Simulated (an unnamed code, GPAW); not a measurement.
## Optical response of a layer of SiO (model structure)

Wanted: the polarisability per area and the absorbance of a SiO (model structure) sheet. The structure is a model built here, which may or may not match a known phase. The cell is first relaxed with the unnamed code.

Main program and level: GPAW 26.7.0; DFT, revPBE, plane-wave PAW (GPAW data sets), scalar-relativistic, RPA, optical limit.

**1. The starting structure**

The cell holds 4 atoms: 2 Si and 2 O. Cell: a = 3.703 Å, b = 2.943 Å, c = 28.416 Å, α = 90.0°, β = 90.0°, γ = 90.0°. All Sn replaced by Si in a single layer of SnO. Vacuum lies along c. The height across the vacuum is the one that the program set for its solve, not the one typed.

**2. Relaxation**

Spectra hang on bond lengths, so the cell is first brought to its minimum.

This step: DFT, revPBE, plane-wave PAW, default files, scalar-relativistic, relaxation (unnamed code).

The input, input.yaml:

```yaml
crystal:
  lattice:
    - [3.70297661, 0.0, 0.0]
    - [0.0, 2.94258487, 0.0]
    - [0.0, 0.0, 18.63175157]
  atoms:
    - { symbol: Si, position: [0.0, 0.0, 0.56194369] }
    - { symbol: Si, position: [0.5, 0.5, 0.43805631] }
    - { symbol: O, position: [0.276287, 0.5, 0.5290475] }
    - { symbol: O, position: [0.776287, 0.0, 0.4709525] }
  periodic: [true, true, false]
kpoints:
  mp_grid: { grid: [6, 8, 1] }
scf:
  occupations: { method: fermi_dirac, width: 0.05 }
hamiltonian:
  xc: revpbe
output:
  forces: true
  stress: true
  write_density: true
  write_potential: true
  elf: true
  volumetric_format: npy
relax:
  f_tol: 0.02
  max_steps: 50
  cell: {}
```

On the command line:

```console
$ dft run input.yaml --threads 1 --pin off --max-ram 4096MiB --backend cpu --events-out ev --progress --plain --runs-dir out
```

Numbers of over 12 decimals in the logs are rounded to 6 here.

The log of the run:

```text
Warning: crystal.periodic: the lattice vector that does not repeat stood 0.000° off the slab's normal, 18.632 Å along it as the deck builds it. The run solves the slab on a vector along the normal, 28.416 Å long, with every atom where it was (on the deck's vector they left 16.32 Å outside them, and the widest stretch free of ions among them is 1.08 Å). A fractional position that the run reports is one of the run's ce [...]
crystal.periodic: the lattice vector that does not repeat stood 0.000° off the slab's normal, 18.632 Å along it as the deck builds it. The run solves the slab on a vector along the normal, 28.416 Å long, with every atom where it was (on the deck's vector they left 16.32 Å outside them, and the widest stretch free of ions among them is 1.08 Å). A fractional position that the run reports is one of the run's cell, which [...]
Engine: dft, aarch64-unknown-linux-gnu
Pseudopotentials: kind: paw
Pseudopotential: Si, paw, valence charge 4, recommended cutoff 420 eV (normal), Si.paw
Pseudopotential: O, paw, valence charge 6, recommended cutoff 420 eV (normal), O.paw
Functional definition: revPBE
  parameter kappa = 1.245
  parameter beta = 0.066725
  exchange = pbe_x(kappa = kappa, mu = beta*pi^2/3)
  correlation = pbe_c(beta = beta)
Crystal: 4 atoms, lattice volume = 309.635 Å³
Basis set: ecut = 420 eV, 5979 PW (Γ), exchange–correlation on 50×40×384 points (8 copies of the dense FFT grid, shifted against one another)
Bands: 14, of which v1, the nominal top of the filled ones, is band 10 counted from 1 (9 counted from 0)
Symmetry: 4 space group operations
Space group: Pmn21 (ITA 31), of the structure as read, at distance tolerance 6.8e-5 Å
k-points: 20 of 48 (time reversal used)
Non-local potential: Si, projectors of the file, l = 0: 2, l = 1: 2, l = 2: 2
Non-local potential: O, projectors of the file, l = 0: 2, l = 1: 2, l = 2: 1
PAW form: soft (Blöchl's): semilocal exchange-correlation on the pseudo side does not see the compensation charge
PAW frozen core: Si, regenerated for the run's functional, and the local potential with it (the file was generated under x = pbe(κ = 0.804, μ = 0.219515), c = pbe(β = 0.066725))
PAW frozen core: O, regenerated for the run's functional, and the local potential with it (the file was generated under x = pbe(κ = 0.804, μ = 0.219515), c = pbe(β = 0.066725))
PAW one-centre angular grid: Si, 110 points (default); XC on 64 Gauss nodes
PAW one-centre angular grid: O, 110 points (default); XC on 64 Gauss nodes
Initial density: superposition of atomic densities (neutral atoms: chi_scale 0, normalization atom), corrected by the library's trained network
Initial wavefunctions: pseudopotential atomic-orbital guess
Functional: x = revpbe(κ = 1.245, μ = 0.219515), c = pbe(β = 0.066725)
SCF iter   1: F=—  HF=-2413.311750 eV  |F-HF|=—  |Δ(HF+E_count)|=         —  Δρ=2.52e-3  dr2=3.33e-2  ethr=1.77e-3  ⟨swp⟩=11.2  Hψ=2689  notcnv=0
preconditioner: auto → Resta (q_TF=auto, 1.728 Å⁻¹)  ε∞=1.8  [insulator: Δε(μ)=2.319 eV  Ē_g=9.160 eV  σ=0.050 eV  W_gap=1.00  n_scr=20 (ndim 8)  ℏωp=8.4 eV  f_vac=0.761  D(μ)=0.00/eV (n_scr^D=0)  ε∞_Penn≈1.8  vacuum switching on, ρ_ref=6.1e-3 e/Å³]
SCF iter   2: F=—  HF=-2413.307025 eV  |F-HF|=—  |Δ(HF+E_count)|=   4.73e-3  Δρ=1.44e-3  dr2=5.05e-3  ethr=1.67e-4  ⟨swp⟩=4.5  Hψ=777  notcnv=0
SCF iter   3: F=—  HF=-2413.307337 eV  |F-HF|=—  |Δ(HF+E_count)|=   3.12e-4  Δρ=7.35e-4  dr2=1.40e-3  ethr=2.53e-5  ⟨swp⟩=2.5  Hψ=580  notcnv=0
SCF iter   4: F=—  HF=-2413.307304 eV  |F-HF|=—  |Δ(HF+E_count)|=   3.22e-5  Δρ=1.92e-4  dr2=8.37e-5  ethr=6.98e-6  ⟨swp⟩=3.2  Hψ=590  notcnv=0
SCF iter   5: F=—  HF=-2413.307332 eV  |F-HF|=—  |Δ(HF+E_count)|=   2.73e-5  Δρ=4.59e-5  dr2=4.12e-6  ethr=4.18e-7  ⟨swp⟩=3.0  Hψ=599  notcnv=0
SCF iter   6: F=-2413.307341 eV  HF=-2413.307341 eV  |F-HF|=2.48e-7  |Δ(HF+E_count)|=   8.87e-6  Δρ=6.73e-6  dr2=9.59e-8  ethr=5.00e-10  ⟨swp⟩=13.3  Hψ=3050  notcnv=0
SCF 1 converged in 6 iterations: F = -2413.307341 eV  dr2 = 9.59e-8
  greatest PAW one-centre occupation: 0.867 electrons in one spin orbital (limit 2), on the O atom at site 3 (counted from 0), in its partial waves of l = 0
relax step   1: F+E_penalty+E_count = -2413.30734094 eV  Δ(F+E_penalty+E_count) = +0.000e0 eV  max|allowed force component| = 5.324e-1 eV/Å  Δτ_max = 0.0000 Å  P = -1.023 N/m  Ω = 309.635 Å³  fix = [c, alpha, beta]  reactions: c +0.000 N/m  (6 SCF iters, dr2 threshold 1.00e-7 eV, accepted)
Crystal: 4 atoms, lattice volume = 318.761 Å³
Basis set: ecut = 420 eV, 6211 PW (Γ), exchange–correlation on 50×40×384 points (8 copies of the dense FFT grid, shifted against one another)
Initial density: handed on by an earlier stage of this run
Initial wavefunctions: those handed on with the density
iter 1 solved again at ethr=7.37e-5 eV; its pass at ethr=3.10e-3 eV (dr2=1.47e-2 eV) is discarded
SCF iter   1: F=—  HF=-2413.451308 eV  |F-HF|=—  |Δ(HF+E_count)|=         —  Δρ=2.55e-3  dr2=1.48e-2  ethr=7.37e-5  ⟨swp⟩=3.1  Hψ=3019  notcnv=0
preconditioner: auto → Resta (q_TF=auto, 1.720 Å⁻¹)  ε∞=1.8  [insulator: Δε(μ)=2.174 eV  Ē_g=9.314 eV  σ=0.050 eV  W_gap=1.00  n_scr=24 (ndim 8)  ℏωp=8.3 eV  f_vac=0.767  D(μ)=0.00/eV (n_scr^D=0)  ε∞_Penn≈1.8  vacuum switching on, ρ_ref=6.3e-3 e/Å³]
SCF iter   2: F=—  HF=-2413.449487 eV  |F-HF|=—  |Δ(HF+E_count)|=   1.82e-3  Δρ=1.49e-3  dr2=3.62e-3  ethr=7.37e-5  ⟨swp⟩=2.9  Hψ=478  notcnv=0
SCF iter   3: F=—  HF=-2413.449901 eV  |F-HF|=—  |Δ(HF+E_count)|=   4.14e-4  Δρ=8.26e-4  dr2=1.97e-3  ethr=1.81e-5  ⟨swp⟩=3.4  Hψ=617  notcnv=0
SCF iter   4: F=—  HF=-2413.449535 eV  |F-HF|=—  |Δ(HF+E_count)|=   3.66e-4  Δρ=1.14e-4  dr2=2.32e-5  ethr=9.86e-6  ⟨swp⟩=2.4  Hψ=466  notcnv=0
SCF iter   5: F=—  HF=-2413.449496 eV  |F-HF|=—  |Δ(HF+E_count)|=   3.92e-5  Δρ=1.69e-5  dr2=6.68e-7  ethr=1.16e-7  ⟨swp⟩=3.4  Hψ=637  notcnv=0
SCF iter   6: F=-2413.449497 eV  HF=-2413.449497 eV  |F-HF|=2.53e-8  |Δ(HF+E_count)|=   5.26e-7  Δρ=3.61e-6  dr2=2.84e-8  ethr=2.00e-9  ⟨swp⟩=14.3  Hψ=2669  notcnv=0
SCF 2 converged in 6 iterations: F = -2413.449497 eV  dr2 = 2.84e-8
relax step   2: F+E_penalty+E_count = -2413.44949655 eV  Δ(F+E_penalty+E_count) = -1.422e-1 eV  max|allowed force component| = 3.478e-1 eV/Å  Δτ_max = 0.0312 Å  P = -1.194 N/m  Ω = 318.761 Å³  energy of the carried Pulay correction = -4.113e-3 eV  fix = [c, alpha, beta]  reactions: c +0.000 N/m  (6 SCF iters, dr2 threshold 4.00e-7 eV, accepted)
Crystal: 4 atoms, lattice volume = 323.121 Å³
Basis set: ecut = 420 eV, 6351 PW (Γ), exchange–correlation on 50×40×384 points (8 copies of the dense FFT grid, shifted against one another)
[...]
relax step  10: F+E_penalty+E_count = -2413.78050005 eV  Δ(F+E_penalty+E_count) = -2.824e-2 eV  max|allowed force component| = 3.647e-2 eV/Å  Δτ_max = 0.0583 Å  P = +0.548 N/m  Ω = 342.001 Å³  energy of the carried Pulay correction = -4.553e-3 eV  fix = [c, alpha, beta]  reactions: c +0.000 N/m  (6 SCF iters, dr2 threshold 4.00e-7 eV, accepted)
relax step  11: F+E_penalty+E_count = -2413.78272832 eV  Δ(F+E_penalty+E_count) = -2.228e-3 eV  max|allowed force component| = 1.148e-1 eV/Å  Δτ_max = 0.0436 Å  P = -0.264 N/m  Ω = 350.801 Å³  energy of the carried Pulay correction = -9.885e-3 eV  fix = [c, alpha, beta]  reactions: c -0.000 N/m  (6 SCF iters, dr2 threshold 4.00e-7 eV, accepted)
relax step  12: F+E_penalty+E_count = -2413.78460634 eV  Δ(F+E_penalty+E_count) = -1.878e-3 eV  max|allowed force component| = 1.349e-2 eV/Å  Δτ_max = 0.0036 Å  P = -0.029 N/m  Ω = 349.732 Å³  energy of the carried Pulay correction = -9.169e-3 eV  fix = [c, alpha, beta]  reactions: c -0.000 N/m  (6 SCF iters, dr2 threshold 4.00e-7 eV, accepted)
relax step  13: F+E_penalty+E_count = -2413.79861707 eV  Δ(F+E_penalty+E_count) = -1.401e-2 eV  max|allowed force component| = 1.600e-2 eV/Å  Δτ_max = 0.0000 Å  P = +0.080 N/m  Ω = 349.732 Å³  fix = [c, alpha, beta]  reactions: c +0.000 N/m  stress off target by 2.12e-1 N/m on what of the cell is left free  SCF on the basis re-selected at this cell (its energy is not comparable with the rows above)  (7 SCF iters)
relax step  14: F+E_penalty+E_count = -2413.79859891 eV  Δ(F+E_penalty+E_count) = +1.815e-5 eV  max|allowed force component| = 3.561e-3 eV/Å  Δτ_max = 0.0098 Å  P = +0.008 N/m  Ω = 351.120 Å³  energy of the carried Pulay correction = -5.650e-4 eV  fix = [c, alpha, beta]  reactions: c +0.000 N/m  (6 SCF iters, dr2 threshold 7.45e-8 eV, accepted)
iter 1 solved again at ethr=1.63e-6 eV; its pass at ethr=3.10e-3 eV (dr2=3.25e-4 eV) is discarded
SCF iter   1: F=—  HF=-2413.798617 eV  |F-HF|=—  |Δ(HF+E_count)|=         —  Δρ=2.46e-5  dr2=1.40e-7  ethr=1.63e-6  ⟨swp⟩=4.8  Hψ=3830  notcnv=0
eigensolver tolerance schedule: the retry pair's looser diagonalisation over-reported the residual by 2321.21 of it (diagonalisation noise at an unbounded share of the residual, at the tolerance the schedule requests for it); recorded, not acted on — ethr = c·dr2/N_el stays at c = 1.0e-1
preconditioner: auto → Resta (q_TF=auto, 1.692 Å⁻¹)  ε∞=1.7  [insulator: Δε(μ)=1.527 eV  Ē_g=9.726 eV  σ=0.050 eV  W_gap=1.00  n_scr=32 (ndim 8)  ℏωp=7.9 eV  f_vac=0.778  D(μ)=0.00/eV (n_scr^D=0)  ε∞_Penn≈1.7  vacuum switching on, ρ_ref=6.9e-3 e/Å³]
SCF iter   2: F=—  HF=-2413.798970 eV  |F-HF|=—  |Δ(HF+E_count)|=   3.53e-4  Δρ=1.23e-5  dr2=5.12e-8  ethr=7.00e-10  ⟨swp⟩=4.8  Hψ=913  notcnv=0
SCF iter   3: F=—  HF=-2413.799090 eV  |F-HF|=—  |Δ(HF+E_count)|=   1.20e-4  Δρ=5.37e-6  dr2=1.07e-8  ethr=2.56e-10  ⟨swp⟩=3.3  Hψ=575  notcnv=0
SCF iter   4: F=—  HF=-2413.799136 eV  |F-HF|=—  |Δ(HF+E_count)|=   4.67e-5  Δρ=2.83e-7  dr2=1.62e-10  ethr=5.33e-11  ⟨swp⟩=3.3  Hψ=597  notcnv=0
iter 5 met the thresholds in force, and the SCF goes on: an eigenvalue changes by 1.03 meV, over its tolerance of 1.02 meV (output.eigenvalues, Limitations)
SCF iter   5: F=-2413.799136 eV  HF=-2413.799136 eV  |F-HF|=6.49e-8  |Δ(HF+E_count)|=   1.26e-8  Δρ=1.18e-7  dr2=2.47e-11  ethr=1.00e-12  ⟨swp⟩=16.6  Hψ=2542  notcnv=0
SCF iter   6: F=-2413.799136 eV  HF=-2413.799136 eV  |F-HF|=1.14e-9  |Δ(HF+E_count)|=   6.37e-8  Δρ=1.17e-8  dr2=5.55e-13  ethr=1.00e-12  ⟨swp⟩=7.4  Hψ=1815  notcnv=0
SCF 15 converged in 6 iterations: F = -2413.799136 eV  dr2 = 5.55e-13
relax step  15: F+E_penalty+E_count = -2413.79913644 eV  Δ(F+E_penalty+E_count) = -5.375e-4 eV  max|allowed force component| = 3.671e-3 eV/Å  Δτ_max = 0.0000 Å  P = +0.011 N/m  Ω = 351.120 Å³  fix = [c, alpha, beta]  reactions: c +0.000 N/m  stress off target by 2.78e-2 N/m on what of the cell is left free  SCF on the basis re-selected at this cell (its energy is not comparable with the rows above)  (6 SCF iters)
basis re-selected at this cell: Δ(F+E_penalty+E_count) = -5.375e-4 eV, ΔP = +0.003 N/m vs the last step (what re-selecting the basis moved, of the pressure what is left beyond the Pulay correction that the steps carried, after the strain that the cell walked since its last selection, with what the two solves' SCF thresholds leave and, on support functions, any second-order correction that the steps lacked; it is no m [...]
WARN: The output density's exchange-correlation potential varies sharply where the density is thin. Do not read a vacuum level from v_tot or v_xc, or from such a field of the output density. On a cell that repeats whose density bears no net charge and no dipole along the vacuum's axis use v_es (v_loc + v_h of the components); under efield.dipole_correction with no amplitude use v_es + v_field, which holds any externa [...]
SCF converged after 6 iterations
an eigenvalue changed by more than its tolerance at an iteration that met the thresholds in force, so the SCF went on 1 time: the last check found none over its tolerance
Free energy (F): -2413.799136 eV
Harris-Foulkes:  -2413.799136 eV  (|F-HF|=1.14e-9)
Internal energy: -2413.799136 eV  (E = F + TS)
E sigma→0 (E₀):  -2413.799136 eV
Entropy (-TS):   -0.000000 eV (-0.000 meV/atom)
Fermi energy:    -4.670651 eV
--- Per-component energies (eV) ---
  E_band       = -278.166287
  E_kinetic    = 433.154501
  E_local      = -18842.965132  (includes V_loc(G=0)·N_el)
  E_nonlocal   = 144.405471
  E_hartree    = 9171.287115
  E_xc         = -258.224313
  E_vxc        = -281.090068  (∫ρ·V_xc dr)
  E_paw        = -1346.800752  (= ΣΔE_a)
  E_vpaw       = -74.250235  (= ΣTr[D̂ρ^β])
  E_aug_tail   = 0.004955  (compensation charges beyond the density's cutoff)
  E_ewald      = 8285.407896
  E_core_change = -0.068878  (= ΣΔE_core)
  E_smearing   = -0.000000  (= −TS)
  E_closure    = -0.000000  (closes the sum)
  Σ components = -2413.799136   (vs F -2413.799136, Δ=0.00e0)
--- Forces (eV/Å), atoms counted from 1 ---
  atom   1  Si     0.00109678    -0.00000000     0.00367069
  atom   2  Si     0.00109678    -0.00000000    -0.00367069
  atom   3  O     -0.00109679     0.00000000    -0.00281090
  atom   4  O     -0.00109679     0.00000000     0.00281090
  max |Σ_I F_I| component: 3.65e-9 eV/Å
--- 2D stress c σ (N/m, compression-positive) ---
        0.027820      -0.000000      -0.000000
       -0.000000      -0.004838       0.000000
       -0.000000       0.000000       0.000000
  P = ½ c Tr σ = 0.0115 N/m
--- Band table (eV; the first three rows and the last of 20) ---
  k-point 0: bands = [... 6 lower, -9.8291, -9.5784, -8.6068, -6.4491, -2.6543, -1.7406, -0.4578, -0.3741]
  k-point 1: bands = [... 6 lower, -10.7303, -9.2848, -8.5004, -6.3217, -2.1438, -1.5522, -0.1479, -0.1129]
  k-point 2: bands = [... 6 lower, -11.1045, -9.1586, -7.9405, -5.9868, -1.9577, -1.0578, 0.1771, 0.3381]
  k-point 19: bands = [... 6 lower, -9.5184, -9.5184, -5.8358, -5.8358, -3.3634, -3.3634, -0.1933, -0.1933]
  the weakly bound empty levels are not read free of the cell's end (no_gap_told)
--- Relaxed structure (12 steps of the walk, 12 accepted, 3 SCFs on fresh bases) ---
  F+E_penalty+E_count = -2413.79913644 eV   max|allowed force component| = 3.671e-3 eV/Å   (the final SCF, on the basis selected at the relaxed cell)
  cell:  # Å, volume = 351.1197 Å³
    - [4.565856, -3.1387814826865427e-17, 0]
    - [-2.4942450017769863e-17, 2.706218, 0]
    - [0, 0, 28.416478]
  atoms:
    - { symbol: Si, position: [0.030721, -2.146052908199385e-18, 0.364515] }
    - { symbol: Si, position: [0.530721, 0.5, 0.291153] }
    - { symbol: O, position: [0.245566, 0.5, 0.337230] }
    - { symbol: O, position: [0.745566, 2.146052908199384e-18, 0.318437] }
```

Elapsed: 1.8 min, on 1 thread of Arm Neoverse V2, shared host; peak memory 0.46 GiB.

With the open boundary the program solves in a cell lengthened to 28.4 Å along the normal; volumes below are of that cell.

Relaxation path:

```csv
step,energy less that of the first step (eV),largest force component (eV/Å),volume (Å³)
1,0.0000,0.5324,309.64
2,-0.1422,0.3478,318.76
3,-0.3008,0.0918,323.12
4,-0.3549,0.2223,328.57
5,-0.3625,0.0837,333.24
6,-0.3639,0.0562,332.83
7,-0.3645,0.0113,332.51
8,-0.3645,0.0017,332.66
9*,-0.4449,0.0096,332.66
10,-0.4732,0.0365,342.00
11,-0.4754,0.1148,350.80
12,-0.4773,0.0135,349.73
13*,-0.4913,0.0160,349.73
14,-0.4913,0.0036,351.12
15*,-0.4918,0.0037,351.12
```

Relaxation steps marked * repeat the geometry before them on a plane-wave basis chosen anew for their cell, so energy and pressure can jump there.

Forces are held to the 4 operations that the run works with; a distortion that breaks them can't arise in this run.

```csv
cell as run,before,after,change
a (Å),3.703,4.566,+23.3 %
b (Å),2.943,2.706,-8.0 %
```

The atoms that moved most (Å, along periodic axes as changes of fractional coordinates times the final cell, across vacuum about the mean position):

```csv
atom,dx,dy,dz,length
O3,-0.140,0.000,-0.274,0.308
O4,-0.140,0.000,0.274,0.308
Si2,0.140,0.000,0.112,0.179
Si1,0.140,0.000,-0.112,0.179
```

The relaxed structure:

```cif
data_structure
_symmetry_space_group_name_H-M 'P 1'
_symmetry_Int_Tables_number 1
_cell_length_a 4.5659
_cell_length_b 2.7062
_cell_length_c 28.4165
_cell_angle_alpha 90.000
_cell_angle_beta 90.000
_cell_angle_gamma 90.000
_cell_volume 351.12
loop_
_atom_site_label
_atom_site_type_symbol
_atom_site_fract_x
_atom_site_fract_y
_atom_site_fract_z
_atom_site_occupancy
Si1 Si 0.03072 0.00000 0.36451 1
Si2 Si 0.53072 0.50000 0.29115 1
O3 O 0.24557 0.50000 0.33723 1
O4 O 0.74557 0.00000 0.31844 1
```

The relaxation ends with a largest force component of 0.0037 eV/Å.

(Continued in part 2 of 2.)

[Machine, clock and banner lines and Python warnings are left out of the logs.]

[Logs are printed without paths, hosts, clocks, repeated set-up lines and the standing remarks that a program may print on its own settings, such as how far it seeks lower states.]

[Hosts, paths, dates, database ids (printed as entryN), source tags and the programs' standing remarks are cut or masked in the printed files.]
